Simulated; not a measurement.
# AlN (F-43m): Cu_i (void), q = +2, part 2 of 2

Wanted: the geometry of Cu_i (void) at charge +2 in AlN (F-43m), and the states that it brings. We take a cell of 54 host atoms with 1 Cu put in.

Plane-wave PAW DFT, r2SCAN; relaxation and single points of a defect supercell at fixed charge in a uniform background.

So far: The starting structure; Relaxing the atoms, r2SCAN.

## 3. Levels and charges at this geometry

Level of this step: plane-wave PAW DFT, r2SCAN; single point of a charged defect supercell on the structure relaxed with r2SCAN; PAW set soft_1.

The relaxed structure is kept and the sampling changed to a 2×2×2 shifted mesh. This run also reports how far each state near the gap is spread, and the spin density at the nuclei.

The sampling is now a 2×2×2 shifted mesh.

The input, qp2_M1.point/input.yaml:

```yaml
crystal:
  checkpoint: "../qp2_M1.relax.run"
  host: checkpoint
total_charge: 2
basis:
  ecutwfc: 500
  xc_grid: 2
hamiltonian:
  xc: r2scan
  pseudopotentials: { kind: paw, paw: { folder: soft_1 } }
kpoints:
  mp_grid: { grid: [2, 2, 2], shift: [0.5, 0.5, 0.5] }
magnetization:
  spin_polarized: true
  initial_magnetization: 1
  spin_locking: { lock_magnetization: hard }
scf:
  occupations: { method: fermi_dirac, width: 0.01 }
  max_iter: 80
output:
  forces: true
  eigenvalues: true
  charged_corrections:
    epsilon: 4.64
    static_epsilon: 8.51
    defect_position: [0.166667, 0.833333, 0.833333]
  eigenstates: { localisation: true }
  populations: true
  efg: {}
  band_densities: [{ bands: [v1, v1] }, { bands: [c1, c1] }]
  write_density: true
  write_potential: true
  volumetric_format: npy
  elf: true
checkpoint:
  read: "../qp2_M1.relax.run"
  write: "../qp2_M1.point.run"
  compress: false
  write_wavefunctions: false
  write_every: 100000
```

Command:

```console
> dft run input.yaml --threads 4 --pin off --max-ram 7536MiB --backend cpu --events-out ev --progress --plain --runs-dir out
```

Numbers of over 12 decimals in the logs are rounded to 6 here.

What it wrote:

```text
[...]
crystal.checkpoint: the structure is that of <dir>, a `relax` run, at its step 8: its result, under r2scan at a charge of 2 e; 55 atoms read, 0 with a starting moment; crystal.structure_sha256 for this input is
[...]
Crystal: 55 atoms, lattice volume = 563.102 Å³
Basis set: ecut = 500 eV, 14331 PW (Γ), exchange–correlation on 144×144×144 points (8 copies of the dense FFT grid, shifted against one another)
Bands: 172, of which v1, the nominal top of the filled ones, is band 117 counted from 1 (116 counted from 0)
Symmetry: 1 space group operations
[...]
k-points: 4 of 8 (time reversal used)
[...]
Stability of the state it starts from, as read at its close in the collinear treatment: not read, because the mixer in use, unlike msr1, does not test its closes by its own steps (another_mixer); its run was given moments
Starting moments: Σ|m| = 1 μB on 55 of 55 sites; this step starts from the density that it was given
[...]
SCF iter  11: F=-31711.400523 eV  HF=-31711.400523 eV  |F-HF|=3.20e-8  |Δ(HF+E_count)|=   5.98e-8  Δρ=2.00e-6 (↑1.89e-6 ↓2.00e-6)  dr2=3.55e-8  dr2_τ=3.43e-10  dr2_m=7.64e-10  M=1.000 μB ∫|m|=1.137 μB  ethr=4.29e-11  ⟨swp⟩=6.0  Hψ=6059  notcnv=0
SCF 1 converged in 11 iterations: F = -31711.400523 eV  dr2 = 3.55e-8
[...]
this state was not tested for a lower state beside it, because the mixer in use, unlike msr1, does not test its closes by its own steps (another_mixer; see scf.mixing.algorithm and scf.lower_state_search)
SCF converged after 11 iterations
Magnetization: 1.0000 μB (117.0000 up, 116.0000 down)
Absolute magnetization: 1.1385 μB (∫|ρ↑−ρ↓|, with the PAW one-centre terms)
[...]
Per-site moments (μB) at R_I (Å): [(-0.000143449, 0.755669), (0.00259179, 0.755669), (1.0566956739002538e-5, 0.776664), [... 52 left out ...]
Free energy (F): -31711.400523 eV
[...]
Internal energy: -31711.399553 eV  (E = F + TS)
E sigma→0 (E₀):  -31711.400038 eV
Entropy (-TS):   -0.000971 eV (-0.018 meV/atom)
Fermi energy:    7.382864 (↑ 9.300119, ↓ 7.382864) eV
[...]
--- Forces (eV/Å), atoms counted from 1 ---
  atom   1  Al     0.08346698    -0.02653602    -0.03267441
  atom   2  N     -0.04556124    -0.03167465    -0.03040084
  [... 2 atoms left out ...]
  atom   5  Al     0.12801020     0.04859419     0.00278435
  atom   6  N     -0.06698845     0.02878360     0.00918102
  [... 6 atoms left out ...]
  atom  13  Al     0.12514623     0.00830485     0.04491730
  atom  14  N     -0.06965871     0.00119255     0.05503139
  [... 3 atoms left out ...]
  atom  18  N     -0.19713047     0.03155464     0.04939063
  [... 12 atoms left out ...]
  atom  31  Al     0.08990985    -0.04170691    -0.00759408
  [... 3 atoms left out ...]
  atom  35  Al     0.08265462     0.04463661     0.03654862
  atom  36  N     -0.32602408     0.07920290     0.08594040
  [... 18 atoms left out ...]
  atom  55  Cu     0.12169089    -0.07694332    -0.08941738
  max |Σ_I F_I| component: 8.06e-3 eV/Å
--- PAW observables at the nuclei: V_zz in 10²¹ V/m², potentials from the cell's mean, atoms counted from 1 ---
  atom   1  Al V_zz =    -3.316043   η = 0.7496   by run symmetry: allowed
            electrostatic potential = -1230.934738 V   contact ρ = 10108.370643 e/Å³   contact ρ_s (e/Å³): all electrons -0.066490, valence -0.065475
  [... 6 lines on atoms farther from the defect left out ...]
  atom   5  Al V_zz =    -3.227463   η = 0.6855   by run symmetry: allowed
[...]
atom   6  N  V_zz =    +2.940221   η = 0.5049   by run symmetry: allowed
[...]
atom  13  Al V_zz =    -3.208927   η = 0.6828   by run symmetry: allowed
[...]
atom  14  N  V_zz =    +2.934161   η = 0.5069   by run symmetry: allowed
[...]
atom  18  N  V_zz =    +1.277611   η = 0.8834   by run symmetry: allowed
[...]
atom  31  Al V_zz =    -3.712851   η = 0.7636   by run symmetry: allowed
[...]
atom  35  Al V_zz =    -3.583104   η = 0.7436   by run symmetry: allowed
[...]
atom  36  N  V_zz =    +3.689227   η = 0.2517   by run symmetry: allowed
[...]
atom  55  Cu V_zz =    -5.833095   η = 0.4637   by run symmetry: allowed
[...]
--- Charged-cell corrections in eV (Makov–Payne, q = +2.000 e, ε = 4.640 of the electrons, 8.510 with the ions) ---
[...]
E_corr1          = +2.170906  (monopole, q²α_M/2εL)
  F Makov-Payne    = n/a  (the rows are of the electrons' constant alone; dft place-levels tells what screens the charge)
[...]
--- Band table (eV; the first three rows and the last of 8) ---
[...]
[... further k-points left out ...]
--- Löwdin populations: 55 sites ---
  site symbol       q [e]    m [muB]
     0     Al      1.9288    -0.0080
     1      N      6.0406     0.0039
  [... 2 atoms left out ...]
     4     Al      1.9237    -0.0080
     5      N      5.9740     0.1412
  [... 6 atoms left out ...]
    12     Al      1.9233    -0.0079
    13      N      5.9743     0.1408
  [... 3 atoms left out ...]
    17      N      5.9923     0.1004
  [... 12 atoms left out ...]
    30     Al      1.9260    -0.0066
  [... 3 atoms left out ...]
    34     Al      1.9313    -0.0083
    35      N      5.9622     0.1638
  [... 18 atoms left out ...]
    54     Cu     17.9007     0.2522
  spilling = 0.007735 (of n_electrons = 233.000000)
--- Band densities, each state counted as filled ---
  window                                       electrons  max residual (eV)  cut levels
  bands: [v1, v1]                    1.000000 + 1.000000             3.3e-4           0
  bands: [c1, c1]                    1.000000 + 1.000000             2.2e-4           0
```

It took 2.3 min on 4 threads of Arm Neoverse V1, shared host; peak memory 3.1 GiB.

Under r2SCAN at a 2×2×2 shifted mesh the largest force component on this structure is 0.33 eV/Å, so it isn't at rest in these settings.

From eigenstates.tsv, first k-point; energies on the run's zero. The participation number counts the atoms that a state is spread over, of 55; bands count from 0.

```
spin  band  energy (eV)  occupation  participation  largest share on  share
down   109        6.730        1.00           28.5               N54   0.05
down   110        6.908        1.00           22.3              Cu55   0.11
down   111        6.936        1.00           21.5              Cu55   0.11
down   112        6.986        1.00           18.9               N44   0.11
down   113        6.995        1.00           20.4               N28   0.11
down   114        7.109        1.00            6.9              Cu55   0.32
down   115        7.413        0.05            8.6              Cu55   0.26
down   116        7.553        0.00            7.7              Cu55   0.29
down   117       12.118        0.00           45.7              Cu55   0.05
down   118       12.200        0.00           50.6              Cu55   0.03
down   119       12.208        0.00           50.4              Al35   0.03
  up   111        6.838        1.00           25.6              Cu55   0.08
  up   112        6.926        1.00           20.2               N28   0.12
  up   113        6.941        1.00           19.8               N40   0.11
  up   114        6.987        1.00            7.9              Cu55   0.28
  up   115        7.146        1.00           21.4              Cu55   0.12
  up   116        7.171        1.00           16.8              Cu55   0.16
  up   117       12.087        0.00           44.0              Cu55   0.05
  up   118       12.188        0.00           50.6              Cu55   0.03
  up   119       12.189        0.00           50.4              Al23   0.03
  up   120       12.253        0.00           50.4              Al17   0.03
  up   121       12.953        0.00           49.4              Al31   0.03
```

Löwdin populations of the atoms near the centre, and their excess over far atoms of the same element, which can also hold differences between inequivalent host sites (the log counts sites from 0):

```
atom  distance from the centre (Å)  electrons  excess
Cu55                          0.03     17.901       -
 N36                          1.92      5.962  -0.064
 N14                          1.93      5.974  -0.052
 N18                          1.93      5.992  -0.034
  N6                          1.93      5.974  -0.052
Al35                          2.33      1.931   0.067
 Al1                          2.34      1.929   0.064
Al13                          2.34      1.923   0.059
```

The largest moments in the atoms' spheres: Cu55 0.29, N36 0.11, N6 0.10, N14 0.10, N18 0.07, N48 0.04 μB.

Contact couplings A = (2/3) μ0 ge μB gN μN ρs / (2S h), for each element's most abundant magnetic isotope:

```
atom  isotope  distance from the centre (Å)  contact spin density (e/Å³)  A (MHz)
Cu55     63Cu                          0.03                       -0.661   -116.2
Al23     27Al                          2.36                      -0.0728    -12.6
Al31     27Al                          2.35                      -0.0727    -12.6
 Al1     27Al                          2.34                      -0.0665    -11.5
Al35     27Al                          2.33                      -0.0651    -11.2
Al53     27Al                          3.83                      -0.0568     -9.8
 Al5     27Al                          2.35                      -0.0526     -9.1
Al13     27Al                          2.34                      -0.0524     -9.0
Al15     27Al                          3.82                      -0.0520     -9.0
Al11     27Al                          3.83                      -0.0520     -9.0
```

Spin density in the ac plane at fractional y = 0.833, through the centre, with atoms of Cu within 0.45 Å of it.

Values in units of 1e-1 e/Å³, 13 rows by 16 columns, each cell a mean:
```
0.0 0.0 0.0 0.0 0.0 0.0 0.0 0.0 0.0 0.0 0.0 0.0 0.0 0.0 0.0 0.0
0.0 0.9 4.3 1.3 0.0 0.0 0.0 0.0 0.0 0.0 0.0 0.0 0.0 0.0 0.0 0.0
0.1 0.1 2.7 3.9 0.3 0.1 0.1 0.0 0.0 0.0 0.0 0.0 0.0 0.0 0.0 0.1
0.2 0.1 0.0 0.2 0.0 0.2 0.4 0.1 0.0 0.0 0.0 0.0 0.0 0.0 0.0 0.1
0.0 0.1 0.0 0.0 0.0 0.0 0.1 0.1 0.0 0.0 0.0 0.0 0.0 0.0 0.0 0.0
0.0 0.0 0.0 0.0 0.0 0.0 0.0 0.0 0.0 0.0 0.0 0.0 0.0 0.0 0.0 0.0
0.0 0.0 0.0 0.0 0.0 0.0 0.0 0.0 0.0 0.0 0.0 0.0 0.0 0.0 0.0 0.0
0.0 0.0 0.0 0.0 0.0 0.0 0.0 0.0 0.0 0.0 0.0 0.0 0.0 0.0 0.0 0.0
0.0 0.0 0.0 0.0 0.0 0.0 0.0 0.0 0.0 0.0 0.0 0.0 0.1 0.0 0.0 0.0
0.0 0.0 0.0 0.0 0.0 0.0 0.0 0.0 0.0 0.0 0.0 0.0 0.0 0.0 0.0 0.0
0.0 0.0 0.0 0.0 0.0 0.0 0.0 0.0 0.0 0.0 0.0 0.0 0.0 0.0 0.0 0.1
0.2 0.1 0.0 0.0 0.0 0.0 0.0 0.0 0.0 0.0 0.0 0.0 0.0 0.0 0.0 0.1
0.1 0.2 0.1 0.0 0.0 0.0 0.0 0.0 0.0 0.0 0.0 0.0 0.0 0.0 0.0 0.0
```
Columns run along a (9.3 Å), rows up along c (9.3 Å). Atoms in or near the plane, at fractional coordinates: Cu at (0.17, 0.83).

Electrostatic potential energy in the ac plane at fractional y = 0.833, through the centre, with atoms of Cu within 0.45 Å of it. With pseudopotentials it is smooth inside the atoms' cores, unlike the true potential.

Values in eV, 13 rows by 16 columns, each cell a mean:
```
  7   0   0   6   8   9  10  11  10   8   8  10  11  11   9   8
  7  -9 -12  -9   4   9  11  12  12  10   9  10  12  12  11   9
  5  -1 -11 -12  -5   6   8  12  12  12   9   7  11  12  12  10
 -2  -3   4  -2   1   3  -6   6  11  11   8  -5   2  11  11  10
  9   7  10   9   8   9   8   9  10   8   9   9   8  10   9   8
 10  11  12  11   9   9  11  12  11   9   8  10  12  12  10   8
  9  11  12  12  11   9  10  12  12  12  10  10  12  12  12  10
 -1   1  11  11  11   4  -3   9  11  11   8  -4   5  11  11  10
  8   3   9   9   9   9   2   7  10   9   9   5   5  10   9   9
 10  11  12  10   8   9  11  12  11   9   8  10  11  11   9   8
 10  11  12  12  11  10  11  12  12  11  10  10  12  12  12  10
  2   6  11  12  11   5   2  11  12  12   8   1   9  12  12  10
  3  -1   9  10  10   7  -3   6  10  10   9  -1   3  10  10  10
```
Columns run along a (9.3 Å; values clipped at the 3rd and 97th percentile), rows up along c (9.3 Å). Atoms in or near the plane, at fractional coordinates: Cu at (0.17, 0.83).

Valence density in the ac plane at fractional y = 0.833, through the centre, with atoms of Cu within 0.45 Å of it. It is the smooth field of the valence electrons, not physical close to the nuclei.

Ten steps, logarithmic in the rise over the least value, from '_' (0 e/Å³) to '@' (56 e/Å³), each cell a mean:
```
__......____________......____________....__________
__..::::::..________________________________________
__..--****==..______________________________________
__..--##@@%%--..____________________________________
......++%%%%++........____________......__________..
::::....--==--....::::..________....::::..________..
::::::............::::::..________..::::..________..
..::::..__________..::::..________....::....________
__......____________......____________....__________
____________________________________________________
____________________________________________________
____________________________________________________
....____________......____________......__________..
::::..__________..::::..________....::::..________..
::::::..________..::::::..________..::::..________..
..::::..__________..::::..________....::....________
____....____________......____________....__________
____________________________________________________
____________________________________________________
____________________________________________________
....____________......____________....____________..
::::..__________..::::..________..::::::..________..
::::::..________..::::::..________..::::..__________
....::..__________..::::..________....::....________
```
Columns run along a (9.3 Å), rows up along c (9.3 Å). Atoms in or near the plane, at fractional coordinates: Cu at (0.17, 0.83).

From the caveats of place-levels on the r2SCAN run of this state at a 2×2×2 shifted mesh, each cut to its opening words:

- charge +2 (1 μB): a band-filling correction moves a carrier to the host's band edge, which changes its energy by -0.408 eV
- charge +2 (1 μB): its alignment with the host at atomic sites is doubtful: the mean over the far sites moves by -0.1028 eV from their farther parts to their nearer, more than [...]
- charge +2 (1 μB): flagged: stability check not made

## 4. Results

| Property | Result |
| --- | --- |
| charge | +2 |
| total moment | 1.00 μB, locked in the input |
| energy gained in the first finished relaxation of this state as set up | 3.70 eV, from the start as set up |
| largest displacement from the places given at the start | 0.17 Å |
| neighbours of Cu55 | N 1.90, N 1.93, N 1.93, N 1.95, Al 2.34, Al 2.34, Al 2.34, Al 2.34, Al 2.36, Al 2.36 Å |
| states at the filling edge | highest filled above lowest empty |
| largest moment in an atom's sphere | 0.29 μB on Cu55 |

At charge +2 the cell relaxes by 3.70 eV from its start (a figure that depends in part on that start) in its first finished relaxation; after the last one (r2SCAN) atoms stand up to 0.17 Å from the places given at the start. place-levels (r2SCAN) holds charge +2 at 1 μB, and puts (+2/+1) at 0.00 eV (with band filling) above the valence top, with a gap of 3.92 eV. The energy fell by 3.703 eV from the randomly displaced start; against the sites as typed, Al23 ends farthest off, by 0.17 Å, once the mean shift is taken out. Against a neutral run at the same places, place-levels reads the difference in charge as narrow (0.73 Å where it is widest against the cell, wide from 1.31 Å); the carrier so read can be that of either run. Under r2SCAN at a 2×2×2 shifted mesh, the highest filled level lies above the lowest empty one, over k-points or spin channels, under a smearing of 0.01 eV. Under r2SCAN at a 2×2×2 shifted mesh, the place-levels run that reads this state adds a band-filling term of -0.41 eV, which it does where it finds carriers beyond a band edge of the host. What this leaves open: r2SCAN makes the gap too small and tends to spread out bound carriers; force components of up to 0.33 eV/Å remain in a run at the final settings.

[Logs are printed without paths, hosts, clocks, repeated set-up lines and the standing remarks that a program may print on its own settings, such as how far it seeks lower states.]

[Hosts, paths, dates, database ids (printed as entryN), source tags and the programs' standing remarks are cut or masked in the printed files.]

[A defect's name tells the site on which it was built; relaxed atoms can leave that site.]

[For some hosts the program warned that the k-mesh of the response run may be too coarse for force constants and the static dielectric constant; such warnings are not shown here.]
